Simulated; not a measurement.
# Mo_Al (0) in a 72-atom cell of AlN (P6_3mc), part 2 of 2

Wanted: the geometry of Mo_Al at charge 0 in AlN (P6_3mc), and the states that it brings. We take a cell of 72 host atoms with 1 Al taken out and 1 Mo put in.

Plane-wave PAW DFT, r2SCAN; relaxation and single points of a defect supercell.

So far: Starting point; Geometry, r2SCAN.

**2. Geometry, r2SCAN (continued)**

Level of this step: plane-wave PAW DFT, r2SCAN; relaxation of all atoms of a defect supercell; PAW set soft_1.

Relaxation path:

```tsv
step	energy less that of the first step (eV)	largest force component (eV/Å)
1	0.0000	5.9375
2	-3.0390	1.8642
3	-3.6158	2.3543
4	-3.9050	0.2608
5	-3.9187	0.0830
6	-3.9040	0.2329
7	-3.9205	0.0457
8	-3.9208	0.0141
```

Relaxation step 6 was tried and not accepted.

The atoms that moved most (Å, from the sites as typed, ahead of the random displacement, the mean shift of all atoms taken out):

```tsv
atom	dx	dy	dz	length
N43	-0.011	0.186	-0.070	0.199
N35	0.134	-0.098	-0.079	0.183
N11	-0.133	-0.090	-0.032	0.163
Mo34	0.073	0.058	-0.057	0.109
N40	-0.013	-0.002	0.106	0.107
Al33	0.036	-0.025	-0.052	0.068
Al41	-0.001	0.047	-0.048	0.067
N36	0.002	0.001	0.060	0.060
```

The largest force component ends at 0.0141 eV/Å, within the tolerance of 0.02 eV/Å. The energy fell by 3.92 eV, counted from the randomly displaced start.

Neighbours of Mo34 at the end:

```tsv
atom	distance (Å)
N43	2.016
N35	2.021
N40	2.066
N11	2.122
N36	2.963
Al66	3.022
Al58	3.025
Al41	3.055
Al33	3.070
Al9	3.104
```

**3. Levels and charges at this geometry**

The relaxed structure is kept and the sampling changed to a 2×2×2 shifted mesh. This run also reports how far each state near the gap is spread, and the spin density at the nuclei.

The sampling is now a 2×2×2 shifted mesh.

Input file q0_M3.point/input.yaml:

```yaml
crystal:
  checkpoint: "../q0_M3.relax.run"
  host: checkpoint
basis:
  ecutwfc: 500
  xc_grid: 2
hamiltonian:
  xc: r2scan
  pseudopotentials: { kind: paw, paw: { folder: soft_1 } }
kpoints:
  mp_grid: { grid: [2, 2, 2], shift: [0.5, 0.5, 0.5] }
magnetization:
  spin_polarized: true
  initial_magnetization: 3
  spin_locking: { lock_magnetization: hard }
scf:
  occupations: { method: fermi_dirac, width: 0.01 }
  max_iter: 60
output:
  forces: true
  eigenvalues: true
  charged_corrections:
    epsilon: [4.49, 4.49, 4.72]
    static_epsilon: [8.15, 8.15, 9.65]
    defect_position: [0.444444, 0.555556, 0.499602]
  eigenstates: { localisation: true }
  populations: true
  efg: {}
checkpoint:
  read: "../q0_M3.relax.run"
  write: "../q0_M3.point.run"
  compress: false
  write_wavefunctions: false
  write_every: 100000
```

The run is started by

```bash
> dft run input.yaml --threads 4 --pin off --max-ram 15073MiB --backend cpu --events-out ev --progress --plain --runs-dir out
```

Numbers of over 12 decimals in the logs are rounded to 6 here.

Output:

```text
[...]
crystal.checkpoint: the structure is that of <dir>, a `relax` run, at its step 8: its result, under r2scan at a charge of 0 e; 72 atoms read, 1 with a starting moment; crystal.structure_sha256 for this input is
Mo: output.efg is read without spin–orbit coupling, which moves field gradients at and beside such atoms by some per cent and up to a factor of two; PAW files take it under magnetization.noncollinear and magnetization.spin_orbit
[...]
Crystal: 72 atoms, lattice volume = 748.907 Å³
Basis set: ecut = 500 eV, 18913 PW (Γ), exchange–correlation on 144×144×150 points (8 copies of the dense FFT grid, shifted against one another)
Bands: 223, of which v1, the nominal top of the filled ones, is band 150 counted from 1 (149 counted from 0)
Symmetry: 1 space group operations
[...]
k-points: 4 of 8 (time reversal used)
[...]
Stability of the state it starts from, as read at its close in the collinear treatment: not read, because the mixer in use, unlike msr1, does not test its closes by its own steps (another_mixer); its run was given moments
Starting moments: Σ|m| = 3 μB on 1 of 72 sites; this step starts from the density that it was given
[...]
SCF iter  10: F=-37846.888504 eV  HF=-37846.888504 eV  |F-HF|=1.64e-9  |Δ(HF+E_count)|=   3.36e-8  Δρ=1.31e-6 (↑1.22e-6 ↓1.31e-6)  dr2=2.37e-8  dr2_τ=3.17e-10  dr2_m=5.61e-10  M=3.000 μB ∫|m|=3.172 μB  ethr=3.34e-11  ⟨swp⟩=3.9  Hψ=4660  notcnv=0
SCF 1 converged in 10 iterations: F = -37846.888504 eV  dr2 = 2.37e-8
[...]
this state was not tested for a lower state beside it, because the mixer in use, unlike msr1, does not test its closes by its own steps (another_mixer; see scf.mixing.algorithm and scf.lower_state_search)
SCF converged after 10 iterations
Magnetization: 3.0000 μB (151.0000 up, 148.0000 down)
Absolute magnetization: 3.1759 μB (∫|ρ↑−ρ↓|, with the PAW one-centre terms)
[...]
Per-site moments (μB) at R_I (Å): [(4.563819557080414e-5, 0.776143), (0.00296312, 0.761892), (-0.000134859, 0.777135), [... 69 left out ...]
Free energy (F): -37846.888504 eV
[...]
Internal energy: -37846.888504 eV  (E = F + TS)
E sigma→0 (E₀):  -37846.888504 eV
Fermi energy:    10.775924 (↑ 10.775924, ↓ 9.277096) eV
[...]
--- Forces (eV/Å), atoms counted from 1 ---
  atom   1  Al     0.02669885    -0.02119085    -0.02889247
  atom   2  Al    -0.01678411    -0.02642451     0.01094375
  [... 6 atoms left out ...]
  atom   9  Al     0.01685584    -0.01170761    -0.02004000
  [... 1 atom left out ...]
  atom  11  N     -0.09305432     0.08284095    -0.03390448
  [... 22 atoms left out ...]
  atom  34  Mo     0.14249605    -0.01186871     0.02985527
  atom  35  N      0.02208884     0.00542295     0.07005293
  atom  36  N     -0.03876956     0.02768914     0.04445394
  atom  37  Al     0.03560127     0.00199449    -0.02008077
  [... 2 atoms left out ...]
  atom  40  N     -0.01913831    -0.02899942    -0.00049861
  [... 2 atoms left out ...]
  atom  43  N     -0.03375398    -0.02731444    -0.05661644
  [... 1 atom left out ...]
  atom  45  Al     0.03790339    -0.01795416    -0.03231354
  [... 12 atoms left out ...]
  atom  58  Al    -0.06419126     0.03031566    -0.00386550
  [... 14 atoms left out ...]
  max |Σ_I F_I| component: 1.05e-2 eV/Å
--- PAW observables at the nuclei: V_zz in 10²¹ V/m², potentials from the cell's mean, atoms counted from 1 ---
  [... 16 lines on atoms farther from the defect left out ...]
  atom   9  Al V_zz =    -0.513212   η = 0.3334   by run symmetry: allowed
            electrostatic potential = -1231.184858 V   contact ρ = 10108.181822 e/Å³   contact ρ_s (e/Å³): all electrons +0.116309, valence +0.114575
  [... 2 lines on atoms farther from the defect left out ...]
  atom  11  N  V_zz =    -0.696841   η = 0.6368   by run symmetry: allowed
[...]
atom  34  Mo V_zz =   -17.487515   η = 0.3875   by run symmetry: allowed
[...]
atom  35  N  V_zz =    +1.296972   η = 0.9944   by run symmetry: allowed
[...]
atom  36  N  V_zz =    +0.972694   η = 0.0908   by run symmetry: allowed
[...]
atom  37  Al V_zz =    +0.653733   η = 0.4566   by run symmetry: allowed
[...]
atom  40  N  V_zz =    +1.241970   η = 0.6780   by run symmetry: allowed
[...]
atom  43  N  V_zz =    -1.341586   η = 0.8092   by run symmetry: allowed
[...]
atom  45  Al V_zz =    +0.654864   η = 0.3215   by run symmetry: allowed
[...]
atom  58  Al V_zz =    -0.782943   η = 0.2374   by run symmetry: allowed
[...]
--- Band table (eV; the first three rows and the last of 8) ---
[...]
[... further k-points left out ...]
--- Löwdin populations: 72 sites ---
  site symbol       q [e]    m [muB]
     0     Al      1.8613     0.0002
     1     Al      1.8865     0.0175
  [... 6 atoms left out ...]
     8     Al      1.8832     0.0083
  [... 1 atom left out ...]
    10      N      6.0379     0.1291
  [... 22 atoms left out ...]
    33     Mo     12.9642     2.3385
    34      N      5.9450     0.0542
    35      N      6.0531    -0.0034
    36     Al      1.8771     0.0086
  [... 2 atoms left out ...]
    39      N      5.9519     0.0358
  [... 2 atoms left out ...]
    42      N      5.9474     0.0550
  [... 1 atom left out ...]
    44     Al      1.8772     0.0092
  [... 12 atoms left out ...]
    57     Al      1.9006     0.0539
  [... 14 atoms left out ...]
  spilling = 0.008269 (of n_electrons = 299.000000)
```

Run time: 3.4 min. Hardware: 4 threads of Arm Neoverse V1, shared host; peak memory 4.7 GiB; 13 min of CPU time.

Under r2SCAN at a 2×2×2 shifted mesh the largest force component on this structure is 0.14 eV/Å, so it isn't at rest in these settings.

From eigenstates.tsv, first k-point; energies on the run's zero. The participation number counts the atoms that a state is spread over, of 72; bands count from 0.

```tsv
spin	band	energy (eV)	occupation	participation	largest share on	share
down	142	6.580	1.00	39.6	N11	0.06
down	143	6.676	1.00	28.2	N51	0.10
down	144	6.754	1.00	44.7	N7	0.03
down	145	6.807	1.00	34.9	N36	0.07
down	146	6.828	1.00	39.5	N19	0.04
down	147	6.940	1.00	42.1	N51	0.04
down	148	11.626	0.00	2.9	Mo34	0.57
down	149	11.683	0.00	3.5	Mo34	0.52
down	150	11.743	0.00	2.7	Mo34	0.59
down	151	12.105	0.00	4.5	Mo34	0.45
down	152	12.242	0.00	4.7	Mo34	0.45
up	145	6.766	1.00	38.4	N36	0.06
up	146	6.811	1.00	38.2	N19	0.05
up	147	6.920	1.00	41.5	N51	0.04
up	148	9.207	1.00	2.4	Mo34	0.63
up	149	9.330	1.00	2.5	Mo34	0.62
up	150	10.336	1.00	4.3	Mo34	0.45
up	151	11.088	0.00	3.9	Mo34	0.48
up	152	11.567	0.00	4.1	Mo34	0.48
up	153	13.163	0.00	65.3	N48	0.03
up	154	13.202	0.00	64.8	N39	0.02
up	155	13.250	0.00	61.9	Al38	0.03
```

Under r2SCAN at the first k-point of a 2×2×2 shifted mesh, the highest filled state is spin up, spread over 4 of 72 atoms, and the lowest empty one, 0.75 eV above it, is spin up, spread over 4 of 72 atoms.

Valence electrons by atom (Löwdin), nearest atoms first, with the excess over far atoms of the same element, which can also hold differences between inequivalent host sites (the log counts sites from 0):

```tsv
atom	distance from the centre (Å)	electrons	excess
Mo34	0.11	12.964	-
N40	2.01	5.952	-0.119
N11	2.05	6.038	-0.033
N35	2.07	5.945	-0.126
N43	2.09	5.947	-0.123
N36	3.02	6.053	-0.018
Al37	3.09	1.877	0.014
Al9	3.09	1.883	0.020
```

The largest moments in the atoms' spheres: Mo34 1.30, N11 0.08, N35 0.05, N43 0.05, N40 0.04, N67 0.01 μB.

Contact couplings A = (2/3) μ0 ge μB gN μN ρs / (2S h), for each element's most abundant magnetic isotope:

```tsv
atom	isotope	distance from the centre (Å)	contact spin density (e/Å³)	A (MHz)
Mo34	95Mo	0.11	-4.27	61.7
Al26	27Al	3.14	0.211	12.1
Al42	27Al	3.15	0.200	11.5
Al13	27Al	3.10	0.198	11.4
Al33	27Al	3.13	0.161	9.3
Al41	27Al	3.14	0.156	9.0
N11	14N	2.05	0.433	6.9
Al9	27Al	3.09	0.116	6.7
Al58	27Al	3.10	0.114	6.6
Al66	27Al	3.11	0.110	6.3
```

From the caveats of place-levels on the r2SCAN run of this state at a 2×2×2 shifted mesh, each cut to its opening words:

- charge 0 (3 μB): its displacements don't fall off away from the defect: farther atoms stand 0.011 Å off the host's places
- charge 0 (3 μB): flagged: stability check not made

**4. Results**

```
charge                                                                 : 0
total moment                                                           : 3.00 μB, locked in the input
energy gained in the first finished relaxation of this state as set up : 3.92 eV, from the randomly displaced start
largest displacement from the ideal sites                              : 0.20 Å
neighbours of Mo34                                                     : N 2.02, N 2.02, N 2.07, N 2.12, N 2.96, Al 3.02, Al 3.03, Al 3.05, Al 3.07 Å
move of Mo34 off its site                                              : 0.11 Å
highest filled state at the first k-point                              : spin up, spread over 4 of 72 atoms
lowest empty state at the first k-point                                : 0.75 eV above it, spin up, spread over 4 of 72 atoms
largest contact hyperfine coupling                                     : 62 MHz (95Mo, Mo34)
```

What this shows: At charge 0 the cell relaxes by 3.92 eV from its start (a figure that depends in part on that start) in its first finished relaxation; after the last one (r2SCAN) atoms stand up to 0.20 Å from the ideal sites; at the first k-point the highest filled state is spread over 4 of 72 atoms and the lowest empty one lies 0.75 eV above it. place-levels (r2SCAN) holds charge 0 at 3 μB (lowest) and 1 μB (0.03 eV over the lowest), and puts (+1/0) at 3.30 eV and (0/−1) at 3.86 eV above the valence top, with a gap of 4.88 eV. The energy fell by 3.921 eV from the randomly displaced start; against the sites as typed, N43 ends farthest off, by 0.20 Å, once the mean shift is taken out. Keep in mind: r2SCAN makes the gap too small and tends to spread out bound carriers; force components of up to 0.14 eV/Å remain in a run at the final settings.

[Logs are printed without paths, hosts, clocks, repeated set-up lines and the standing remarks that a program may print on its own settings, such as how far it seeks lower states.]

[Hosts, paths, dates, database ids (printed as entryN), source tags and the programs' standing remarks are cut or masked in the printed files.]

[A defect's name tells the site on which it was built; relaxed atoms can leave that site.]

[For some hosts the program warned that the k-mesh of the response run may be too coarse for force constants and the static dielectric constant; such warnings are not shown here.]
